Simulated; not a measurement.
# Charge state −1 of Pb_B in AlBO3 (R-3c)

Aim: the structure, spin and electronic states of Pb_B in AlBO3 (R-3c) with charge −1. The model is a cell of 80 host atoms with 1 B taken out and 1 Pb put in.

Program: an electronic-structure code. Level of theory: plane-wave PAW DFT, PBEsol, HSE06 and PBE0 form with 0.308 exact exchange; relaxation and single points of a defect supercell at fixed charge in a uniform background. Results are calculated unless marked as measured.

## Step 1: The structure

The cell holds 80 atoms: 16 Al, 15 B, 48 O and 1 Pb. Cell: a = 10.516 Å, b = 10.516 Å, c = 10.516 Å, α = 50.4°, β = 50.4°, γ = 50.4°. It derives from AlBO3 (space group R-3c). Nearest the centre at fractional (0.625, 0.625, 0.125): Pb63 at 0.00 Å, O80 at 1.38 Å, O45 at 1.38 Å, O26 at 1.38 Å, O79 at 2.76 Å, O68 at 2.76 Å, O67 at 2.76 Å, O28 at 2.76 Å. The cell carries charge −1.

Structure file:

```xyz
80
Lattice="4.4753 2.5838 9.1583 -4.4753 2.5838 9.1583 0.0000 -5.1676 9.1583" Properties=species:S:1:pos:R:3 pbc="T T T"
Al    0.0000    0.0000    0.0000
Al    0.0000    0.0000    6.8687
B     0.0000    0.0000    3.4343
B     0.0000    0.0000   10.3030
O    -1.5468    0.0953    8.0135
O     0.8559    1.2919    8.0135
O    -0.6909    1.3872    5.7239
O     1.5468   -0.0953    5.7239
O    -0.8559   -1.2919    5.7239
O     0.6909   -1.3872    8.0135
Al    0.0000   -2.5838    4.5791
Al    0.0000   -2.5838   11.4478
B     0.0000   -2.5838    8.0135
B     0.0000   -2.5838   14.8822
O    -1.5468   -2.4885   12.5926
O     0.8559   -1.2919   12.5926
O    -0.6909   -1.1966   10.3030
O     1.5468   -2.6791   10.3030
O    -0.8559   -3.8757   10.3030
O     0.6909   -3.9710   12.5926
Al   -2.2377    1.2919    4.5791
Al   -2.2377    1.2919   11.4478
B    -2.2377    1.2919    8.0135
B    -2.2377    1.2919   14.8822
O    -3.7845    1.3872   12.5926
O    -1.3817    2.5838   12.5926
O    -2.9285    2.6791   10.3030
O    -0.6909    1.1966   10.3030
O    -3.0936    0.0000   10.3030
O    -1.5468   -0.0953   12.5926
Al   -2.2377   -1.2919    9.1583
Al   -2.2377   -1.2919   16.0270
B    -2.2377   -1.2919   12.5926
B    -2.2377   -1.2919   19.4613
O    -3.7845   -1.1966   17.1717
O    -1.3817    0.0000   17.1717
O    -2.9285    0.0953   14.8822
O    -0.6909   -1.3872   14.8822
O    -3.0936   -2.5838   14.8822
O    -1.5468   -2.6791   17.1717
Al    2.2377    1.2919    4.5791
Al    2.2377    1.2919   11.4478
B     2.2377    1.2919    8.0135
B     2.2377    1.2919   14.8822
O     0.6909    1.3872   12.5926
O     3.0936    2.5838   12.5926
O     1.5468    2.6791   10.3030
O     3.7845    1.1966   10.3030
O     1.3817    0.0000   10.3030
O     2.9285   -0.0953   12.5926
Al    2.2377   -1.2919    9.1583
Al    2.2377   -1.2919   16.0270
B     2.2377   -1.2919   12.5926
B     2.2377   -1.2919   19.4613
O     0.6909   -1.1966   17.1717
O     3.0936    0.0000   17.1717
O     1.5468    0.0953   14.8822
O     3.7845   -1.3872   14.8822
O     1.3817   -2.5838   14.8822
O     2.9285   -2.6791   17.1717
Al    0.0000    2.5838    9.1583
Al    0.0000    2.5838   16.0270
Pb    0.0000    2.5838   12.5926
B     0.0000    2.5838   19.4613
O    -1.5468    2.6791   17.1717
O     0.8559    3.8757   17.1717
O    -0.6909    3.9710   14.8822
O     1.5468    2.4885   14.8822
O    -0.8559    1.2919   14.8822
O     0.6909    1.1966   17.1717
Al    0.0000    0.0000   13.7374
Al    0.0000    0.0000   20.6061
B     0.0000    0.0000   17.1717
B     0.0000    0.0000   24.0404
O    -1.5468    0.0953   21.7509
O     0.8559    1.2919   21.7509
O    -0.6909    1.3872   19.4613
O     1.5468   -0.0953   19.4613
O    -0.8559   -1.2919   19.4613
O     0.6909   -1.3872   21.7509
```

The host's dielectric constants go in as inputs: (3.35, 3.35, 3.06) for the electrons alone, (8.63, 8.63, 8.51) with the ions, computed on the host (DFPT, PBEsol).

The cell's shortest repeat is 9.0 Å.

## Step 2: Relaxation, PBEsol

Each atom starts 0.05 Å or so off its site in a random direction: a symmetric start keeps its symmetry, and would miss off-centre moves and Jahn–Teller distortions. Forces are taken at one point at (¼, ¼, ¼). The cell holds 1 electron more than the neutral one, with a uniform background that keeps it neutral on the whole.

The input, qm1.relax/input.yaml:

```yaml
crystal:
  lattice:
    - [2.23765212, 1.29190906, 4.57913253]
    - [-2.23765212, 1.29190906, 4.57913253]
    - [0.0, -2.58381811, 4.57913253]
  atoms:
    - { symbol: Al, position: [0.0, 0.0, 0.0] }
    - { symbol: Al, position: [0.5, 0.5, 0.5] }
    - { symbol: B, position: [0.25, 0.25, 0.25] }
    - { symbol: B, position: [0.75, 0.75, 0.75] }
    - { symbol: O, position: [0.25, 0.941263, 0.558737] }
    - { symbol: O, position: [0.941263, 0.558737, 0.25] }
    - { symbol: O, position: [0.441263, 0.75, 0.058737] }
    - { symbol: O, position: [0.75, 0.058737, 0.441263] }
    - { symbol: O, position: [0.058737, 0.441263, 0.75] }
    - { symbol: O, position: [0.558737, 0.25, 0.941263] }
  supercell: [2, 2, 2]
  defects: [{ substitution: { at: 62, symbol: Pb } }]
total_charge: -1
basis:
  ecutwfc: 420
  xc_grid: 2
hamiltonian:
  xc: pbesol
kpoints:
  mp_grid: { grid: [1, 1, 1], shift: [0.25, 0.25, 0.25] }
scf:
  occupations: { method: fixed }
  max_iter: 100
output:
  forces: true
  charged_corrections:
    epsilon: [3.35, 3.35, 3.06]
    static_epsilon: [8.63, 8.63, 8.51]
    defect_position: [0.625, 0.625, 0.125]
relax:
  f_tol: 0.02
  max_steps: 60
  random_displacement: { amplitude: 0.05, seed: 9466 }
checkpoint:
  write: "../qm1.relax.run"
  compress: false
  write_wavefunctions: true
  write_every: 100000
```

Command:

```
$ dft run input.yaml --threads 32 --pin off --max-ram 84787MiB --backend cuda --events-out ev --progress --plain --runs-dir out --max-vram 78GiB
```

Numbers of over 12 decimals in the logs are rounded to 6 here.

Log:

```text
[... repeated set-up lines and file paths are left out, and long positions are rounded to six places ...]
Engine: dft, aarch64-unknown-linux-gnu
Pseudopotentials: kind: paw
Pseudopotential: Al, paw, valence charge 3, recommended cutoff 420 eV (normal), Al.paw
Pseudopotential: B, paw, valence charge 3, recommended cutoff 420 eV (normal), B.paw
Pseudopotential: O, paw, valence charge 6, recommended cutoff 420 eV (normal), O.paw
Pseudopotential: Pb, paw, valence charge 14, recommended cutoff 420 eV (normal), Pb.paw
Functional definition: PBEsol
  exchange = pbesol_x
  correlation = pbesol_c
device memory: the entry about to start is reckoned to put 3.3 GiB on a device that reports 174.1 GiB free (of which the cap on the GPU budget leaves the run 78.0 GiB)
GPU FFT provider: cuFFT
GPU libraries: cuBLAS 13.8.1, cuFFT 12.4.0, cuSOLVER 12.3.2
GPU matrix products: emulated (plane waves: as basis.precision tells), large ones in fixed point in workspaces of 1.00 GiB
Crystal: 80 atoms, lattice volume = 635.403 Å³
Basis set: ecut = 420 eV, 12439 PW (Γ), exchange–correlation on 144×144×144 points (8 copies of the dense FFT grid, shifted against one another)
Bands: 278, of which v1, the nominal top of the filled ones, is band 198 counted from 1 (197 counted from 0)
Symmetry: 1 space group operations
k-points: 1
Non-local potential: Al, projectors of the file, l = 0: 2, l = 1: 2, l = 2: 1
Non-local potential: B, projectors of the file, l = 0: 2, l = 1: 2, l = 2: 1
Non-local potential: O, projectors of the file, l = 0: 2, l = 1: 2, l = 2: 1
Non-local potential: Pb, projectors of the file, l = 0: 2, l = 1: 2, l = 2: 2, l = 3: 2
PAW form: soft (Blöchl's): semilocal exchange-correlation on the pseudo side does not see the compensation charge
PAW frozen core: Al, regenerated for the run's functional, and the local potential with it (the file was generated under x = pbe(κ = 0.804, μ = 0.219515), c = pbe(β = 0.066725))
PAW frozen core: B, regenerated for the run's functional, and the local potential with it (the file was generated under x = pbe(κ = 0.804, μ = 0.219515), c = pbe(β = 0.066725))
PAW frozen core: O, regenerated for the run's functional, and the local potential with it (the file was generated under x = pbe(κ = 0.804, μ = 0.219515), c = pbe(β = 0.066725))
PAW frozen core: Pb, regenerated for the run's functional, and the local potential with it (the file was generated under x = pbe(κ = 0.804, μ = 0.219515), c = pbe(β = 0.066725))
PAW one-centre angular grid: Al, 110 points (default); XC on 64 Gauss nodes
PAW one-centre angular grid: B, 110 points (default); XC on 64 Gauss nodes
PAW one-centre angular grid: O, 110 points (default); XC on 64 Gauss nodes
PAW one-centre angular grid: Pb, 590 points (default); XC on 64 Gauss nodes
Initial density: superposition of atomic densities (neutral atoms scaled as one to the charged cell's electrons: chi_scale 0, normalization atom), corrected by the library's trained network
Initial wavefunctions: pseudopotential atomic-orbital guess
GPU buffer pool allocated for 373248 grid points (all kernels)
GPU transforms: local potential and band sums: pruned to the plane-wave sphere, on 72×72×72
Functional: x = pbesol(κ = 0.804, μ = 0.123457), c = pbesol(β = 0.046)
SCF iter   1: F=—  HF=-49388.273940 eV  |Δ(HF+E_count)|=         —  Δρ=2.93e-2  dr2=9.03e0  Hψ=1609
preconditioner: auto → Resta (q_TF=auto, 2.522 Å⁻¹)  ε∞=3.7  [insulator: Δε(μ)=0.359 eV  Ē_g=17.740 eV  n_scr=180 (ndim 8)  ℏωp=29.1 eV  f_vac=0.000  ε∞_Penn≈3.7]
SCF iter   2: F=—  HF=-49386.414435 eV  |Δ(HF+E_count)|=    1.86e0  Δρ=9.66e-3  dr2=6.05e-1  Hψ=645
SCF iter   3: F=—  HF=-49386.338376 eV  |Δ(HF+E_count)|=   7.61e-2  Δρ=4.02e-3  dr2=1.18e-1  Hψ=444
SCF iter   4: F=—  HF=-49386.320016 eV  |Δ(HF+E_count)|=   1.84e-2  Δρ=2.13e-3  dr2=3.93e-2  Hψ=555
SCF iter   5: F=—  HF=-49386.313610 eV  |Δ(HF+E_count)|=   6.41e-3  Δρ=6.77e-4  dr2=3.00e-3  Hψ=559
SCF iter   6: F=—  HF=-49386.313992 eV  |Δ(HF+E_count)|=   3.83e-4  Δρ=1.91e-4  dr2=2.05e-4  Hψ=623
SCF iter   7: F=—  HF=-49386.314022 eV  |Δ(HF+E_count)|=   2.99e-5  Δρ=6.33e-5  dr2=2.91e-5  Hψ=566
SCF iter   8: F=-49386.314021 eV  HF=-49386.314022 eV  |Δ(HF+E_count)|=   3.99e-7  Δρ=2.14e-5  dr2=2.49e-6  Hψ=1176
SCF 1 converged in 8 iterations: F = -49386.314021 eV  dr2 = 2.49e-6
  greatest PAW one-centre occupation: 1.000 electrons in one spin orbital (limit 2), on the Pb atom at site 62 (counted from 0), in its partial waves of l = 2
relax step   1: F+E_penalty+E_count = -49386.31402089 eV  Δ(F+E_penalty+E_count) = +0.000e0 eV  max|allowed force component| = 7.289e1 eV/Å  Δτ_max = 0.0000 Å  (8 SCF iters, dr2 threshold 1.00e-5 eV, accepted)
[... the SCF cycles and remarks between the steps are left out from here to the last step ...]
relax step   2: F+E_penalty+E_count = -49416.30678715 eV  Δ(F+E_penalty+E_count) = -2.999e1 eV  max|allowed force component| = 3.003e1 eV/Å  Δτ_max = 0.1950 Å  (6 SCF iters, dr2 threshold 1.00e-4 eV, accepted)
relax step   3: F+E_penalty+E_count = -49429.67755074 eV  Δ(F+E_penalty+E_count) = -1.337e1 eV  max|allowed force component| = 1.176e1 eV/Å  Δτ_max = 0.1925 Å  (7 SCF iters, dr2 threshold 1.00e-4 eV, accepted)
relax step   4: F+E_penalty+E_count = -49434.82407686 eV  Δ(F+E_penalty+E_count) = -5.147e0 eV  max|allowed force component| = 3.944e0 eV/Å  Δτ_max = 0.1961 Å  (7 SCF iters, dr2 threshold 1.00e-4 eV, accepted)
relax step   5: F+E_penalty+E_count = -49436.20033241 eV  Δ(F+E_penalty+E_count) = -1.376e0 eV  max|allowed force component| = 7.447e-1 eV/Å  Δτ_max = 0.2000 Å  (6 SCF iters, dr2 threshold 1.00e-4 eV, accepted)
relax step   6: F+E_penalty+E_count = -49436.36757245 eV  Δ(F+E_penalty+E_count) = -1.672e-1 eV  max|allowed force component| = 5.699e-1 eV/Å  Δτ_max = 0.2000 Å  (6 SCF iters, dr2 threshold 3.47e-5 eV, accepted)
relax step   7: F+E_penalty+E_count = -49436.39445557 eV  Δ(F+E_penalty+E_count) = -2.688e-2 eV  max|allowed force component| = 8.796e-1 eV/Å  Δτ_max = 0.1264 Å  (6 SCF iters, dr2 threshold 2.03e-5 eV, accepted)
relax step   8: F+E_penalty+E_count = -49436.51847681 eV  Δ(F+E_penalty+E_count) = -1.240e-1 eV  max|allowed force component| = 4.227e-1 eV/Å  Δτ_max = 0.0520 Å  (5 SCF iters, dr2 threshold 1.00e-4 eV, accepted)
relax step   9: F+E_penalty+E_count = -49436.67581845 eV  Δ(F+E_penalty+E_count) = -1.573e-1 eV  max|allowed force component| = 4.842e-1 eV/Å  Δτ_max = 0.1850 Å  (6 SCF iters, dr2 threshold 4.13e-5 eV, accepted)
relax step  10: F+E_penalty+E_count = -49436.58472477 eV  Δ(F+E_penalty+E_count) = +9.109e-2 eV  max|allowed force component| = 2.312e0 eV/Å  Δτ_max = 0.1230 Å  (6 SCF iters, dr2 threshold 5.41e-5 eV, rejected (line search))
relax step  11: F+E_penalty+E_count = -49436.79723120 eV  Δ(F+E_penalty+E_count) = -1.214e-1 eV  max|allowed force component| = 3.317e-1 eV/Å  Δτ_max = 0.0615 Å  (9 SCF iters, accepted)
relax step  12: F+E_penalty+E_count = -49436.95198703 eV  Δ(F+E_penalty+E_count) = -1.548e-1 eV  max|allowed force component| = 3.493e-1 eV/Å  Δτ_max = 0.0975 Å  (5 SCF iters, dr2 threshold 5.16e-5 eV, accepted)
relax step  13: F+E_penalty+E_count = -49437.05010539 eV  Δ(F+E_penalty+E_count) = -9.812e-2 eV  max|allowed force component| = 2.841e-1 eV/Å  Δτ_max = 0.1500 Å  (5 SCF iters, dr2 threshold 5.73e-5 eV, accepted)
relax step  14: F+E_penalty+E_count = -49437.07654697 eV  Δ(F+E_penalty+E_count) = -2.644e-2 eV  max|allowed force component| = 2.881e-1 eV/Å  Δτ_max = 0.0640 Å  (5 SCF iters, dr2 threshold 5.34e-5 eV, accepted)
relax step  15: F+E_penalty+E_count = -49437.08219563 eV  Δ(F+E_penalty+E_count) = -5.649e-3 eV  max|allowed force component| = 2.453e-1 eV/Å  Δτ_max = 0.0276 Å  (5 SCF iters, dr2 threshold 5.49e-5 eV, accepted)
relax step  16: F+E_penalty+E_count = -49437.09877788 eV  Δ(F+E_penalty+E_count) = -1.658e-2 eV  max|allowed force component| = 1.367e-1 eV/Å  Δτ_max = 0.0299 Å  (5 SCF iters, dr2 threshold 4.36e-5 eV, accepted)
relax step  17: F+E_penalty+E_count = -49437.10027439 eV  Δ(F+E_penalty+E_count) = -1.497e-3 eV  max|allowed force component| = 7.802e-2 eV/Å  Δτ_max = 0.0216 Å  (5 SCF iters, dr2 threshold 5.81e-6 eV, accepted)
relax step  18: F+E_penalty+E_count = -49437.10145410 eV  Δ(F+E_penalty+E_count) = -1.180e-3 eV  max|allowed force component| = 3.410e-2 eV/Å  Δτ_max = 0.0178 Å  (5 SCF iters, dr2 threshold 1.89e-6 eV, accepted)
SCF iter   1: F=—  HF=-49437.100341 eV  |Δ(HF+E_count)|=         —  Δρ=4.66e-4  dr2=9.67e-4  Hψ=548
SCF iter   2: F=—  HF=-49437.100081 eV  |Δ(HF+E_count)|=   2.60e-4  Δρ=2.38e-4  dr2=2.16e-4  Hψ=436
SCF iter   3: F=—  HF=-49437.100008 eV  |Δ(HF+E_count)|=   7.26e-5  Δρ=7.92e-5  dr2=2.95e-5  Hψ=360
SCF iter   4: F=—  HF=-49437.101788 eV  |Δ(HF+E_count)|=   1.78e-3  Δρ=2.16e-5  dr2=1.79e-6  Hψ=391
SCF iter   5: F=—  HF=-49437.101788 eV  |Δ(HF+E_count)|=   1.96e-7  Δρ=5.36e-6  dr2=1.60e-7  Hψ=359
SCF iter   6: F=-49437.101788 eV  HF=-49437.101788 eV  |Δ(HF+E_count)|=   1.44e-8  Δρ=2.71e-6  dr2=3.65e-8  Hψ=835
SCF 19 converged in 6 iterations: F = -49437.101788 eV  dr2 = 3.65e-8
relax step  19: F+E_penalty+E_count = -49437.10178758 eV  Δ(F+E_penalty+E_count) = -3.335e-4 eV  max|allowed force component| = 1.158e-2 eV/Å  Δτ_max = 0.0068 Å  (6 SCF iters, accepted)
NSCF: frozen V_eff on 1 k-points
the band table was solved once a step of the walk had ended and its energy, with any forces and stress, was formed, with the checks that follow a solve (1687 applications of the Hamiltonian). They found nothing against the state; [...]
SCF converged after 6 iterations
Free energy (F): -49437.101788 eV
Harris-Foulkes:  -49437.101788 eV  (|F-HF|=2.54e-8)
Internal energy: -49437.101788 eV  (E = F + TS)
E sigma→0 (E₀):  -49437.101788 eV
Fermi energy:    9.975328 eV
--- Per-component energies (eV) ---
  E_band       = 134.988886
  E_kinetic    = 10039.489231
  E_local      = -17224.595345  (includes V_loc(G=0)·N_el)
  E_nonlocal   = 3010.427151
  E_hartree    = 6120.958107
  E_xc         = -4881.791059
  E_vxc        = -5733.975877  (∫ρ·V_xc dr)
  E_paw        = -26019.939935  (= ΣΔE_a)
  E_vpaw       = -2198.395380  (= ΣTr[D̂ρ^β])
  E_aug_tail   = 0.122663  (compensation charges beyond the density's cutoff)
  E_ewald      = -20484.055426
  E_core_change = 2.282825  (= ΣΔE_core)
  E_smearing   = -0.000000  (= −TS)
  E_closure    = 0.000000  (closes the sum)
  E_deformation_potential = -17.730812  (in the stress; not in F)
  Σ components = -49437.101788   (vs F -49437.101788, Δ=0.00e0)
--- Forces (eV/Å), atoms counted from 1 ---
  atom   1  Al    -0.00010089     0.00076187    -0.00191768
  atom   2  Al     0.00502290    -0.00081486    -0.00084133
  [... 4 atoms left out ...]
  [... 74 more lines of this table ...]
  max |Σ_I F_I| component: 3.02e-5 eV/Å
--- Charged-cell corrections in eV (Makov–Payne, q = -1.000 e, ε = [8.630, 8.630, 8.510]) ---
  F (periodic)     = -49437.101788  (uncorrected; the corrections below are reported, never added to it)
  E_corr1          = +0.278857  (monopole, q²α_M/2ε̄L, of the cell on which ε is isotropic)
  F Makov-Payne    = -49436.822930  (F + E_corr1; no measured alignment; for a localised charge, not one spread in a band: unchecked)
  no potential alignment in this run, which stands beside a crystal: run the host's input off dft write-host-input, and read the two finished runs by dft place-levels (neither reads a slab, a wire or a sheet, whose cell leaves a vacuum)
--- Band table (eV) ---
  k-point 0: bands = ["-12.7338", "-12.3347", "-11.8778", "-11.7289", "-11.6869", "-11.6545", "-11.6276", "-11.6084", "-11.5494", [... rest cut ...]
--- Relaxed structure (19 steps of the walk, 18 accepted, 0 SCFs on fresh bases) ---
  F+E_penalty+E_count = -49437.10178758 eV   max|allowed force component| = 1.158e-2 eV/Å
  atoms:
    - { symbol: Al, position: [0.001112, 0.001446, -0.004150] }
    - { symbol: Al, position: [0.250038, 0.252977, 0.250305] }
    [... 4 atoms left out ...]
  [... 74 more lines of this table ...]
```

Run time: 12 s. Hardware: 1 × NVIDIA GB200 with 32 threads of Arm Neoverse V2, shared host; peak memory 1.4 GiB.

The steps of the relaxation:

| step | energy less that of the first step (eV) | largest force component (eV/Å) |
| --- | --- | --- |
| 1 | 0.0000 | 72.8877 |
| 2 | -29.9928 | 30.0271 |
| 3 | -43.3635 | 11.7634 |
| 4 | -48.5101 | 3.9442 |
| 5 | -49.8863 | 0.7447 |
| 6 | -50.0536 | 0.5698 |
| 7 | -50.0804 | 0.8796 |
| 8 | -50.2045 | 0.4227 |
| 9 | -50.3618 | 0.4842 |
| 10 | -50.2707 | 2.3121 |
| 11 | -50.4832 | 0.3317 |
| 12 | -50.6380 | 0.3493 |
| 13 | -50.7361 | 0.2841 |
| 14 | -50.7625 | 0.2881 |
| 15 | -50.7682 | 0.2453 |
| 16 | -50.7848 | 0.1367 |
| 17 | -50.7863 | 0.0780 |
| 18 | -50.7874 | 0.0341 |
| 19 | -50.7878 | 0.0116 |

Relaxation step 10 was tried and not accepted.

The atoms that moved most (Å, from the sites as typed, ahead of the random displacement, the mean shift of all atoms taken out):

| atom | dx | dy | dz | length |
| --- | --- | --- | --- | --- |
| O45 | -0.028 | -0.866 | -0.678 | 1.101 |
| Pb63 | 0.135 | -0.237 | 0.434 | 0.513 |
| O26 | -0.451 | 0.117 | -0.102 | 0.478 |
| O80 | 0.258 | 0.392 | -0.059 | 0.473 |
| B4 | 0.131 | 0.115 | 0.282 | 0.331 |
| O49 | 0.089 | 0.042 | -0.314 | 0.329 |
| O16 | 0.081 | -0.265 | 0.132 | 0.307 |
| Al71 | 0.037 | -0.213 | -0.085 | 0.232 |

The largest force component ends at 0.0116 eV/Å, within the tolerance of 0.02 eV/Å. The energy fell by 50.79 eV, counted from the randomly displaced start.

Neighbours of Pb63 at the end:

| atom | distance (Å) |
| --- | --- |
| O80 | 2.059 |
| O26 | 2.070 |
| O45 | 2.202 |
| O68 | 2.496 |
| O69 | 2.511 |
| O67 | 2.587 |
| Al71 | 2.637 |
| Al21 | 2.846 |
| O46 | 2.864 |

Among the atoms that came to bonding distance: O45–B4 1.49 Å (from 2.76).

(Continued in part 2 of 2.)

[Logs are printed without paths, hosts, clocks, repeated set-up lines and the standing remarks that a program may print on its own settings, such as how far it seeks lower states.]

[Hosts, paths, dates, database ids (printed as entryN), source tags and the programs' standing remarks are cut or masked in the printed files.]

[A defect's name tells the site on which it was built; relaxed atoms can leave that site.]

[For some hosts the program warned that the k-mesh of the response run may be too coarse for force constants and the static dielectric constant; such warnings are not shown here.]
